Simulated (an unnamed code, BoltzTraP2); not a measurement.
# MgO (Periclase): gap and masses at several levels of theory

Aim: how much do the gap and the masses of MgO (Periclase) depend on the level of theory, and what does each level cost?

Method: DFT PBEsol, scalar-relativistic, plane waves, PAW, in the first sound run; inputs show where later runs differ, in the unnamed code.

Experimental background.

“Electronic structure of alkaline earth and post-transition metal oxides” (2009, arxiv:0908.1581) quotes from earlier work for MgO, rocksalt (bulk crystal): band gap (literature experimental gap) 7.83 eV [Literature value based on experiment; other listed experimental values range from 7.7 to …].

The database entry behind the starting cell differs from later determinations by our own check (about 0.1 % long), so it need not match the best structure at ambient conditions.

## (1) Set-up

Symmetry: Fm-3m, No. 225, cubic system. The conventional cell has a = 4.217 Å, b = 4.217 Å, c = 4.217 Å, α = 90.00°, β = 90.00°, γ = 90.00°. Nearest to Mg lie 6 O at 2.11 Å. O has 6 Mg at 2.11 Å nearest. Farther neighbours and most contacts between anions are not listed.

As a file:

```cif
data_structure
_symmetry_space_group_name_H-M 'Fm-3m'
_symmetry_Int_Tables_number 225
_cell_length_a 4.2170
_cell_length_b 4.2170
_cell_length_c 4.2170
_cell_angle_alpha 90.000
_cell_angle_beta 90.000
_cell_angle_gamma 90.000
_cell_volume 74.99
loop_
_atom_site_label
_atom_site_type_symbol
_atom_site_symmetry_multiplicity
_atom_site_Wyckoff_symbol
_atom_site_fract_x
_atom_site_fract_y
_atom_site_fract_z
_atom_site_occupancy
Mg1 Mg 4 a 0.00000 0.00000 0.00000 1
O1 O 4 b 0.50000 0.00000 0.00000 1
```

## (2) The cell as tabulated

The cell keeps its given size, so that the results do not carry the functional's error in volume. Symmetry or small forces leave the ions in place.

File input.yaml:

```yaml
crystal:
  lattice:
    - [0.0, 2.1085, 2.1085]
    - [2.1085, 0.0, 2.1085]
    - [2.1085, 2.1085, 0.0]
  atoms:
    - { symbol: Mg, position: [0.0, 0.0, 0.0] }
    - { symbol: O, position: [0.5, 0.5, 0.5] }
kpoints:
  mp_grid: { grid: [10, 10, 10] }
hamiltonian:
  xc: pbesol
scf:
  occupations: { method: gaussian, width: 0.02 }
output:
  forces: true
  stress: true
  eigenvalues: true
  populations: true
```

The run is started by

```bash
$ dft run input.yaml --threads 4 --pin off --max-ram 9216MiB --backend cpu --events-out ev --progress --plain --runs-dir out
```

Numbers of over 12 decimals in the logs are rounded to 6 here.

The log of the run:

```text
Engine: dft, aarch64-unknown-linux-gnu
Pseudopotentials: kind: paw
Pseudopotential: Mg, paw, valence charge 10, recommended cutoff 420 eV (normal), Mg.paw
Pseudopotential: O, paw, valence charge 6, recommended cutoff 420 eV (normal), O.paw
Functional definition: PBEsol
  exchange = pbesol_x
  correlation = pbesol_c
Crystal: 2 atoms, lattice volume = 18.748 Å³
[...]
k-point 1: bands = [... 4 lower, -9.0960, 7.3079, 7.9021, 7.9021, 13.2047, 22.3480, 23.8624, 23.8624]
  k-point 2: bands = [... 4 lower, -8.7924, 5.9759, 7.7307, 7.7307, 14.3986, 20.8298, 24.3404, 24.3404]
  k-point 46: bands = [... 4 lower, -7.5847, 4.6154, 5.4262, 6.2255, 18.8116, 19.6784, 19.9935, 23.7337]
--- Löwdin populations: 2 sites ---
  site symbol       q [e]
     0     Mg      8.4738
     1      O      7.3745
  spilling = 0.009484 (of n_electrons = 16.000000)
[key lines of the parts left out:]
SCF converged after 6 iterations
Free energy (F): -2475.871378 eV
Fermi energy:    10.270186 eV
P = ⅓ Tr σ = -0.3211 GPa (-3.211 kbar)
```

It took 0.38 s on 4 threads of Arm Neoverse V2, shared host; peak memory 0.26 GiB.

Numbers from this step:

| Quantity | Value |
| --- | --- |
| free energy | -2475.8714 eV |
| pressure | -0.3211 GPa |
| energy per atom | -1237.9357 eV |
| volume per atom | 9.374 Å³ |
| VBM k | 0, 0, 0 |
| CBM k | 0, 0, 0 |
| gap on the ground-state mesh | 4.600 eV |
| direct gap on the ground-state mesh | 4.600 eV |

At this level the gap is 4.60 eV on the k-mesh of the self-consistent run, which can miss the band edges.

## (3) Effective masses

The curvature is taken from levels at small steps around each extremum, in 13 directions and at two step lengths.

input.yaml, the sections that differ from step 2:

```yaml
scf:
  occupations: { method: gaussian, width: 0.01 }
  n_extra_bands: 8
output:
  eigenvalues: true
  eigenstates:
    kpoints:
      - [0.0, 0.0, 0.0]
      - [0.0, 0.002684626, 0.002684626]
      - [0.002684626, 0.0, 0.002684626]
      - [0.002684626, 0.002684626, 0.0]
      - [0.001898317, 0.001898317, 0.003796634]
      - [-0.001898317, 0.001898317, 0.0]
      - [0.001898317, 0.003796634, 0.001898317]
      - [-0.001898317, 0.0, 0.001898317]
      [... 98 more points cut here ...]
checkpoint:
  read: start.run
  write: ck
  compress: false
  write_wavefunctions: false
  write_every: 100000
# crystal, kpoints, hamiltonian: as in step 2
```

The log of the run:

```text
Warning: checkpoint.read: basis.xc_grid differs: saved 2, current 1 (points along each axis for each point of the dense box; where the key is left out runs that use forces, runs that use the stress, dielectric runs by a finite field, finite-displacement phonons, runs of phonons.displacement_patterns under a GGA or a meta-GGA, phonons by method: dfpt, dielectric runs by the response, runs on support functions, runs on [...]
[...]
--- Band table (eV; the first three rows and the last of 47) ---
  k-point 0: bands = [... 4 lower, -9.2065, 7.9701, 7.9701, 7.9701, 12.5703, 23.6252, 23.6252, 23.6252, ... 4 higher]
  k-point 1: bands = [... 4 lower, -9.0959, 7.3079, 7.9021, 7.9021, 13.2048, 22.3481, 23.8625, 23.8625, ... 4 higher]
  k-point 2: bands = [... 4 lower, -8.7923, 5.9759, 7.7307, 7.7307, 14.3987, 20.8299, 24.3405, 24.3405, ... 4 higher]
  k-point 46: bands = [... 4 lower, -7.5846, 4.6155, 5.4262, 6.2255, 18.8116, 19.6784, 19.9936, 23.7338, ... 4 higher]
[key lines of the parts left out:]
SCF converged after 6 iterations
Free energy (F): -2475.871403 eV
Fermi energy:    10.270201 eV
```

Wall time 0.62 s (4 threads); peak memory 0.24 GiB; 1.8 s of CPU time.

This step gave:

```
gap                             : 4.600 eV
least direct gap at the extrema : 4.600 eV
```

Principal masses from central differences at 0.008 and 0.03 1/Å; none where several bands meet, where no mass tensor could be fitted or where the gap at the point is too small for a parabola. Band extrema:

| band | point | k1 | k2 | k3 | valleys in the zone | degeneracy | E - E_VBM (eV) | direct gap there (eV) | m1 (m_e) | m2 (m_e) | m3 (m_e) | DOS mass of one valley (m_e) | conductivity mass (m_e) | non-parabolicity (1/eV) |
| --- | --- | --- | --- | --- | --- | --- | --- | --- | --- | --- | --- | --- | --- | --- |
| conduction | Γ | 0 | 0 | 0 | 1 | 1 | 4.6 | 4.6 | 0.34 | 0.34 | 0.34 | 0.34 | 0.34 | - |
| valence | Γ | 0 | 0 | 0 | 1 | 3 | 0 | 4.6 | - | - | - | - | - | - |

The refined gap is 4.600 eV, within a few meV of the value on the ground-state mesh. The valence top is threefold here, which spin–orbit coupling would split.

## (4) Ground state, LDA

This step: DFT LDA, scalar-relativistic, plane waves, PAW (unnamed code).

input.yaml, the sections that differ from step 3:

```yaml
hamiltonian:
  xc: lda
scf:
  occupations: { method: gaussian, width: 0.01 }
output:
  forces: true
  stress: true
  eigenvalues: true
  populations: true
# crystal, kpoints: as in step 3
# checkpoint: removed
```

The log of the run:

```text
[...]
Crystal: 2 atoms, lattice volume = 18.748 Å³
Basis set: ecut = 420 eV, 339 PW (Γ)
Bands: 12, of which v1, the nominal top of the filled ones, is band 8 counted from 1 (7 counted from 0)
Symmetry: 48 space group operations
[...]
k-points: 47 of 1000
[...]
k-point 1: bands = [... 4 lower, -9.1536, 7.0588, 7.6488, 7.6488, 12.9644, 22.0149, 23.4797, 23.4797]
  k-point 2: bands = [... 4 lower, -8.8432, 5.7272, 7.4763, 7.4763, 14.1428, 20.5169, 23.9484, 23.9484]
  k-point 46: bands = [... 4 lower, -7.6004, 4.3591, 5.1690, 5.9598, 18.5162, 19.2390, 19.6827, 23.3280]
--- Löwdin populations: 2 sites ---
  site symbol       q [e]
     0     Mg      8.4791
     1      O      7.3674
  spilling = 0.009594 (of n_electrons = 16.000000)
[key lines of the parts left out:]
SCF converged after 6 iterations
Free energy (F): -2460.049462 eV
Fermi energy:    10.028590 eV
P = ⅓ Tr σ = -6.5670 GPa (-65.670 kbar)
```

Elapsed: 0.83 s, on 4 threads; peak memory 0.25 GiB; 1.4 s of CPU time.

This step gave:

* free energy: -2460.0495 eV
* pressure: -6.567 GPa
* energy per atom: -1230.0247 eV
* gap on the ground-state mesh: 4.623 eV
* direct gap on the ground-state mesh: 4.623 eV

Against step 2 (now LDA and smearing width 0.01 eV), the gap on the ground-state mesh goes from 4.60 to 4.62 eV and the pressure goes from -0.321 GPa to -6.57 GPa.

## (5) Effective masses, LDA

The geometry of step 3 again, with the functional changed.

input.yaml, the sections that differ from step 4:

```yaml
scf:
  occupations: { method: gaussian, width: 0.01 }
  n_extra_bands: 8
output:
  eigenvalues: true
  eigenstates:
    kpoints:
      - [0.0, 0.0, 0.0]
      - [0.0, 0.002684626, 0.002684626]
      - [0.002684626, 0.0, 0.002684626]
      - [0.002684626, 0.002684626, 0.0]
      - [0.001898317, 0.001898317, 0.003796634]
      - [-0.001898317, 0.001898317, 0.0]
      - [0.001898317, 0.003796634, 0.001898317]
      - [-0.001898317, 0.0, 0.001898317]
      [... 98 more points cut here ...]
checkpoint:
  read: start.run
  write: ck
  compress: false
  write_wavefunctions: false
  write_every: 100000
# crystal, kpoints, hamiltonian: as in step 4
```

Total energies of two functionals don't compare.

The log of the run:

```text
[...]
Crystal: 2 atoms, lattice volume = 18.748 Å³
Basis set: ecut = 420 eV, 339 PW (Γ)
Bands: 16, of which v1, the nominal top of the filled ones, is band 8 counted from 1 (7 counted from 0)
Symmetry: 48 space group operations
[...]
k-points: 47 of 1000
[...]
--- Band table (eV; the first three rows and the last of 47) ---
  k-point 0: bands = [... 4 lower, -9.2665, 7.7173, 7.7173, 7.7173, 12.3398, 23.2439, 23.2439, 23.2439, ... 4 higher]
  k-point 1: bands = [... 4 lower, -9.1536, 7.0588, 7.6488, 7.6488, 12.9644, 22.0149, 23.4797, 23.4797, ... 4 higher]
  k-point 2: bands = [... 4 lower, -8.8432, 5.7272, 7.4763, 7.4763, 14.1428, 20.5169, 23.9484, 23.9484, ... 4 higher]
  k-point 46: bands = [... 4 lower, -7.6004, 4.3591, 5.1690, 5.9598, 18.5162, 19.2390, 19.6827, 23.3280, ... 4 higher]
[key lines of the parts left out:]
SCF converged after 2 iterations
Free energy (F): -2460.049462 eV
Fermi energy:    10.028592 eV
```

It took 0.54 s on 4 threads; peak memory 0.24 GiB; 1.6 s of CPU time.

This step gave:

| Quantity | Value |
| --- | --- |
| gap | 4.622 eV |
| least direct gap at the extrema | 4.622 eV |

Principal masses from central differences at 0.008 and 0.03 1/Å; none where several bands meet, where no mass tensor could be fitted or where the gap at the point is too small for a parabola. Band extrema:

| band | point | k1 | k2 | k3 | valleys in the zone | degeneracy | E - E_VBM (eV) | direct gap there (eV) | m1 (m_e) | m2 (m_e) | m3 (m_e) | DOS mass of one valley (m_e) | conductivity mass (m_e) | non-parabolicity (1/eV) |
| --- | --- | --- | --- | --- | --- | --- | --- | --- | --- | --- | --- | --- | --- | --- |
| conduction | Γ | 0 | 0 | 0 | 1 | 1 | 4.622 | 4.622 | 0.346 | 0.346 | 0.346 | 0.346 | 0.346 | - |
| valence | Γ | 0 | 0 | 0 | 1 | 3 | 0 | 4.622 | - | - | - | - | - | - |

The gap goes from 4.60 eV at the first level to 4.62 eV.

## (6) Ground state, PBE

The same cell under PBE, so that only the level of theory changes.

This step: DFT PBE, scalar-relativistic, plane waves, PAW (unnamed code).

input.yaml, the sections that differ from step 5:

```yaml
hamiltonian:
  xc: pbe
scf:
  occupations: { method: gaussian, width: 0.01 }
output:
  forces: true
  stress: true
  eigenvalues: true
  populations: true
# crystal, kpoints: as in step 5
# checkpoint: removed
```

The log of the run:

```text
[...]
Crystal: 2 atoms, lattice volume = 18.748 Å³
Basis set: ecut = 420 eV, 339 PW (Γ), exchange–correlation on 40×40×40 points (8 copies of the dense FFT grid, shifted against one another)
Bands: 12, of which v1, the nominal top of the filled ones, is band 8 counted from 1 (7 counted from 0)
Symmetry: 48 space group operations
[...]
k-points: 47 of 1000
[...]
k-point 1: bands = [... 4 lower, -9.0346, 7.4422, 8.0244, 8.0244, 13.4281, 22.6384, 24.1301, 24.1301]
  k-point 2: bands = [... 4 lower, -8.7371, 6.1283, 7.8551, 7.8551, 14.6245, 21.1232, 24.6095, 24.6095]
  k-point 46: bands = [... 4 lower, -7.5584, 4.7915, 5.5907, 6.3718, 19.0942, 19.9089, 20.2627, 23.9922]
--- Löwdin populations: 2 sites ---
  site symbol       q [e]
     0     Mg      8.4652
     1      O      7.3898
  spilling = 0.009066 (of n_electrons = 16.000000)
[key lines of the parts left out:]
SCF converged after 6 iterations
Free energy (F): -2494.132766 eV
Fermi energy:    10.445901 eV
P = ⅓ Tr σ = 4.0958 GPa (40.958 kbar)
```

Elapsed: 0.35 s, on 4 threads; peak memory 0.26 GiB.

Numbers from this step:

```
free energy                         : -2494.1328 eV
pressure                            : 4.096 GPa
energy per atom                     : -1247.0664 eV
gap on the ground-state mesh        : 4.709 eV
direct gap on the ground-state mesh : 4.709 eV
```

Against step 4 (now PBE), the gap on the ground-state mesh goes from 4.62 to 4.71 eV.

## (7) Curvature at the band edges, PBE

Against step 5, at the same geometry, the functional changes.

input.yaml, the sections that differ from step 6:

```yaml
scf:
  occupations: { method: gaussian, width: 0.01 }
  n_extra_bands: 8
output:
  eigenvalues: true
  eigenstates:
    kpoints:
      - [0.0, 0.0, 0.0]
      - [0.0, 0.002684626, 0.002684626]
      - [0.002684626, 0.0, 0.002684626]
      - [0.002684626, 0.002684626, 0.0]
      - [0.001898317, 0.001898317, 0.003796634]
      - [-0.001898317, 0.001898317, 0.0]
      - [0.001898317, 0.003796634, 0.001898317]
      - [-0.001898317, 0.0, 0.001898317]
      [... 98 more points cut here ...]
checkpoint:
  read: start.run
  write: ck
  compress: false
  write_wavefunctions: false
  write_every: 100000
# crystal, kpoints, hamiltonian: as in step 6
```

The log of the run:

```text
[...]
Crystal: 2 atoms, lattice volume = 18.748 Å³
Basis set: ecut = 420 eV, 339 PW (Γ)
Bands: 16, of which v1, the nominal top of the filled ones, is band 8 counted from 1 (7 counted from 0)
Symmetry: 48 space group operations
[...]
k-points: 47 of 1000
[...]
--- Band table (eV; the first three rows and the last of 47) ---
  k-point 0: bands = [... 4 lower, -9.1430, 8.0914, 8.0914, 8.0914, 12.8005, 23.8928, 23.8928, 23.8928, ... 4 higher]
  k-point 1: bands = [... 4 lower, -9.0346, 7.4422, 8.0243, 8.0243, 13.4282, 22.6385, 24.1302, 24.1302, ... 4 higher]
  k-point 2: bands = [... 4 lower, -8.7371, 6.1283, 7.8551, 7.8551, 14.6247, 21.1233, 24.6096, 24.6096, ... 4 higher]
  k-point 46: bands = [... 4 lower, -7.5584, 4.7915, 5.5907, 6.3718, 19.0942, 19.9089, 20.2628, 23.9923, ... 4 higher]
[key lines of the parts left out:]
SCF converged after 6 iterations
Free energy (F): -2494.132804 eV
Fermi energy:    10.445960 eV
```

Run time: 0.6 s. Hardware: 4 threads; peak memory 0.24 GiB; 1.8 s of CPU time.

This step gave:

| Quantity | Value |
| --- | --- |
| gap | 4.709 eV |
| least direct gap at the extrema | 4.709 eV |

Principal masses from central differences at 0.008 and 0.03 1/Å; none where several bands meet, where no mass tensor could be fitted or where the gap at the point is too small for a parabola. Band extrema:

| band | point | k1 | k2 | k3 | valleys in the zone | degeneracy | E - E_VBM (eV) | direct gap there (eV) | m1 (m_e) | m2 (m_e) | m3 (m_e) | DOS mass of one valley (m_e) | conductivity mass (m_e) | non-parabolicity (1/eV) |
| --- | --- | --- | --- | --- | --- | --- | --- | --- | --- | --- | --- | --- | --- | --- |
| conduction | Γ | 0 | 0 | 0 | 1 | 1 | 4.709 | 4.709 | 0.345 | 0.345 | 0.345 | 0.345 | 0.345 | - |
| valence | Γ | 0 | 0 | 0 | 1 | 3 | 0 | 4.709 | - | - | - | - | - | - |

The gap goes from 4.60 eV at the first level to 4.71 eV.

(Part 1 of 2 ends here.)

[Launcher and loader lines and one remark on files are left out of these logs.]

[Logs are printed without paths, hosts, clocks, repeated set-up lines and the standing remarks that a program may print on its own settings, such as how far it seeks lower states.]

[Hosts, paths, dates, database ids (printed as entryN), source tags and the programs' standing remarks are cut or masked in the printed files.]
